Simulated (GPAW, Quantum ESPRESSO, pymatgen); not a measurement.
# Ta: is the PBE cell converged?, part 2 of 2

A determination of Ta (doi:10.1016/0036-9748(77)90141-7, 1977; from the Crystallography Open Database) has the symmetry Im-3m by its coordinates and, in the standard setting, a = 3.3026 Å; the temperature isn't stated. Of 1 other database entry left by a screen for date, conditions and known doubts (one for each paper, copies merged, outliers from papers on other subjects dropped), 1 agrees within 0.3 % on the edges; its volume differs by +0.3 %. The database also has entries of this formula in P-42_1m, P-4 and Fm-3m, which weren't examined. The calculations give a static lattice, without the thermal and zero-point expansion that the measured cell holds, so a cell somewhat smaller than measured can be the better one. The base settings aren't converged: a higher cutoff moves the PBE volume by +0.9 %. Before PBE is judged against this, how far do numerical settings and the program move its result?

Plane-wave DFT relaxations.

So far, final volume (Å³): step 2 (PBE, the base run (Quantum ESPRESSO, GBRV 1.5 ultrasoft)) 18.1; step 3 (k-mesh 7×7×7) 18.1; step 4 (cutoff 734.707 eV, other density grid) 18.3; step 5 (cutoff 408.171 eV, other density grid) 18.2.

## Step 6: PBE, k-mesh 18×18×18

Level of this step: DFT, PBE, plane waves, GBRV 1.5 ultrasoft potentials, scalar-relativistic, no spin, cell and ions relaxed at zero pressure, no thermal or zero-point expansion (Quantum ESPRESSO).

This run takes the base input with another k-mesh, to see whether the cell has converged in Brillouin-zone sampling.

Input file pw.in:

```
&control
  calculation = 'vc-relax'
  pseudo_dir = './'
  outdir = './tmp'
  disk_io = 'none'
  tstress = .true.
  tprnfor = .true.
  forc_conv_thr = 3.89e-04
  etot_conv_thr = 1.0e-4
  nstep = 60
/
&system
  ibrav = 0
  nat = 1
  ntyp = 1
  ecutwfc = 40
  ecutrho = 240
  occupations = 'smearing'
  smearing = 'fd'
  degauss = 0.00367
/
&electrons
  conv_thr = 5.0e-09
  mixing_beta = 0.4
  electron_maxstep = 120
/
&ions
/
&cell
  press_conv_thr = 0.15
/
ATOMIC_SPECIES
  Ta 180.948 ta_pbe_v1.uspp.F.UPF
CELL_PARAMETERS angstrom
  -1.65128000 1.65128000 1.65128000
  1.65128000 -1.65128000 1.65128000
  1.65128000 1.65128000 -1.65128000
ATOMIC_POSITIONS crystal
  Ta 0.00000000 0.00000000 0.00000000
K_POINTS automatic
  18 18 18 0 0 0
```

Launch:

```console
$ OMP_NUM_THREADS=1 mpirun -n 4 pw.x -nk 4 -in pw.in > pw.x.log
```

The log of the run:

```text
[banner, memory and clock lines left out]
Program PWSCF v.7.5 starts

          URL

     Message from routine setup:
     using ibrav=0 with symmetry is DISCOURAGED, use correct ibrav instead

     G-vector sticks info

     bravais-lattice index     =            0
     lattice parameter (alat)  =       5.4048  a.u.
     unit-cell volume          =     121.5399 (a.u.)^3
     number of atoms/cell      =            1
[...]
Computing stress (Cartesian axis) and pressure

     negative rho (up, down):  1.012E-01 0.000E+00
          total   stress  (Ry/bohr**3)                   (kbar)     P=        0.18
[...]
0.00000000   0.00000121   0.00000000            0.00        0.18        0.00
   0.00000000   0.00000000   0.00000121            0.00        0.00        0.18

     Message from routine punch:
     Nothing written, as per user request (disk_io='none')

     [... timings left out ...]
[key lines of the parts left out:]
!    total energy              =    -141.87960344 Ry
the Fermi energy is    18.5392 ev
convergence has been achieved in  10 iterations
```

Wall time 13 s (4 MPI ranks of Arm Neoverse V2, shared host); peak memory 0.24 GiB; 53 s of CPU time.

Conventional cell: a = 3.3075 Å (+0.15 %); volume 18.092 Å³ an atom.

PBE, k-mesh 18×18×18: volume error +0.4 %, against +0.5 % for PBE; the edges move by 0.01 % at most.

## Step 7: PBE (GPAW)

Another program, GPAW, with other potentials tests how much of the PBE result belongs to the implementation.

Input file run.py:

```python
from ase import Atoms
from ase.constraints import FixSymmetry
from ase.filters import FrechetCellFilter
from ase.optimize import BFGS
from ase.parallel import parprint
from gpaw import GPAW, PW, FermiDirac

atoms = Atoms(["Ta"],
              cell=[[-1.65128, 1.65128, 1.65128], [1.65128, -1.65128, 1.65128], [1.65128, 1.65128, -1.65128]],
              scaled_positions=[[0.0, 0.0, 0.0]],
              pbc=True)
atoms.calc = GPAW(mode=PW(700), xc="PBE", kpts={"size": (14, 14, 14), "gamma": True},
                  occupations=FermiDirac(0.05), convergence={"density": 1e-6}, maxiter=150, txt="gpaw.txt")
atoms.set_constraint(FixSymmetry(atoms))
opt = BFGS(FrechetCellFilter(atoms), trajectory="relax.traj")
done = opt.run(fmax=0.01, steps=60)
parprint("converged:", done)
parprint("cell:", atoms.cell.cellpar().round(5))
parprint("pressure (GPa): %.3f" % (-atoms.get_stress()[:3].mean() * 160.21766))
```

Launch:

```console
$ OMP_NUM_THREADS=1 mpirun -n 4 gpaw python run.py > run.log
```

The log of the run:

```text
Step     Time          Energy          fmax
BFGS:    0 --:--:--       -9.877198        0.373689
BFGS:    1 --:--:--       -9.880167        0.001085
converged: True
cell: [  2.87541   2.87541   2.87541 109.47122 109.47122 109.47122]
pressure (GPa): -0.010
```

Hardware: 4 MPI ranks.

Conventional cell: a = 3.3202 Å (+0.53 %); volume 18.301 Å³ an atom.

PBE (GPAW): volume error +1.6 %, against +0.5 % for PBE; the edges move by 0.38 % at most; the base run's own cutoff isn't converged, which accounts for much of it.

## Step 8: PBE (QE, PseudoDojo)

Quantum ESPRESSO runs PBE again with another set of potentials, PseudoDojo 0.4.1 norm-conserving, and a cutoff of 1143 eV that wasn't tested.

Edit pw.in of step 6 so:

```diff
@@ -15,4 +15,4 @@
   ntyp = 1
-  ecutwfc = 40
-  ecutrho = 240
+  ecutwfc = 84
+  ecutrho = 336
   occupations = 'smearing'
@@ -32,3 +32,3 @@
 ATOMIC_SPECIES
-  Ta 180.948 ta_pbe_v1.uspp.F.UPF
+  Ta 180.948 Ta.upf
 CELL_PARAMETERS angstrom
@@ -40,2 +40,2 @@
 K_POINTS automatic
-  18 18 18 0 0 0
+  14 14 14 0 0 0
```

Launch:

```console
$ OMP_NUM_THREADS=1 mpirun -n 4 pw.x -nk 4 -in pw.in > pw.x.log
```

The log of the run:

```text
[banner, memory and clock lines left out]
Program PWSCF v.7.5 starts

          URL

     Message from routine setup:
     using ibrav=0 with symmetry is DISCOURAGED, use correct ibrav instead

     G-vector sticks info

     bravais-lattice index     =            0
     lattice parameter (alat)  =       5.4048  a.u.
     unit-cell volume          =     121.5399 (a.u.)^3
     number of atoms/cell      =            1
[...]
Total force =     0.000000     Total SCF correction =     0.000000

     Computing stress (Cartesian axis) and pressure

          total   stress  (Ry/bohr**3)                   (kbar)     P=       -0.08
[...]
-0.00000000  -0.00000053  -0.00000000           -0.00       -0.08       -0.00
  -0.00000000  -0.00000000  -0.00000053           -0.00       -0.00       -0.08

     Message from routine punch:
     Nothing written, as per user request (disk_io='none')

     [... timings left out ...]
[key lines of the parts left out:]
!    total energy              =    -130.20807903 Ry
the Fermi energy is    18.1515 ev
convergence has been achieved in   8 iterations
```

The job ended after 13 s (4 MPI ranks; peak memory 0.21 GiB; 50 s of CPU time).

Conventional cell: a = 3.3188 Å (+0.49 %); volume 18.276 Å³ an atom.

PBE (QE, PseudoDojo): volume error +1.5 %, against +0.5 % for PBE; the edges move by 0.33 % at most; the base run's own cutoff isn't converged, which accounts for much of it.

## Step 9: All runs together

| run | Δa (%) | ΔV (%) | wall time |
| --- | --- | --- | --- |
| PBE | +0.16 | +0.5 | 7.8 s |
| PBE, k-mesh 7×7×7 | +0.25 | +0.8 | 3.2 s |
| PBE, cutoff 735 eV | +0.45 | +1.4 | 9.7 s |
| PBE, cutoff 408 eV | +0.36 | +1.1 | 4.1 s |
| PBE, k-mesh 18×18×18 | +0.15 | +0.4 | 13 s |
| PBE (GPAW) | +0.53 | +1.6 | – |
| PBE (QE, PseudoDojo) | +0.49 | +1.5 | 13 s |

Quantum ESPRESSO times are on 4 MPI ranks of Arm Neoverse V2, shared host.

## Step 10: Summary of results

```json
{
 "measured volume": "18.011 Å³ an atom",
 "PBE, base settings": "18.097 Å³ an atom (+0.5 %)",
 "range over the runs of the table": "+0.4 to +1.6 %"
}
```

What this shows: Among the runs of the table, settings and programs move the PBE volume by 1.1 points at most (PBE (GPAW)) and single edges by 0.38 %, against a volume error of +0.5 % in the base run. A denser mesh and a higher cutoff move no edge by more than 0.30 %, so the base run isn't converged beyond that, and a plateau wasn't shown. The change in volume isn't small beside the error itself, so the nearness to experiment shouldn't be read finely. Across programs and their potentials the volume differs by +1.1 points (PBE (GPAW)) and +1.0 points (PBE (QE, PseudoDojo)); against the run at the higher cutoff the differences are +0.3 and +0.1 points. For PBE (GPAW), the base run's own cutoff isn't converged, which accounts for much of it. For PBE (QE, PseudoDojo), the base run's own cutoff isn't converged, which accounts for much of it. Thermal and zero-point motion add to the measured volume, from a few tenths of a percent in stiff or open networks to a few percent in soft salts, soft metals and crystals of the lightest elements. A static lattice lacks it, so the fair target lies below the measured volume, by an amount that wasn't calculated. The other entries differ from the reference by up to 0.3 % in volume. No run shown here has spin-orbit coupling, which can matter for elements this heavy. The series held 12 more runs that this account leaves out, of which 2 used unsound settings on purpose. Their results may lie outside the ranges given here.

[Logs are printed without paths, hosts, clocks, repeated set-up lines and the standing remarks that a program may print on its own settings, such as how far it seeks lower states.]

[Hosts, paths, dates, database ids (printed as entryN), source tags and the programs' standing remarks are cut or masked in the printed files.]

[Quantum ESPRESSO's closing line is left out.]
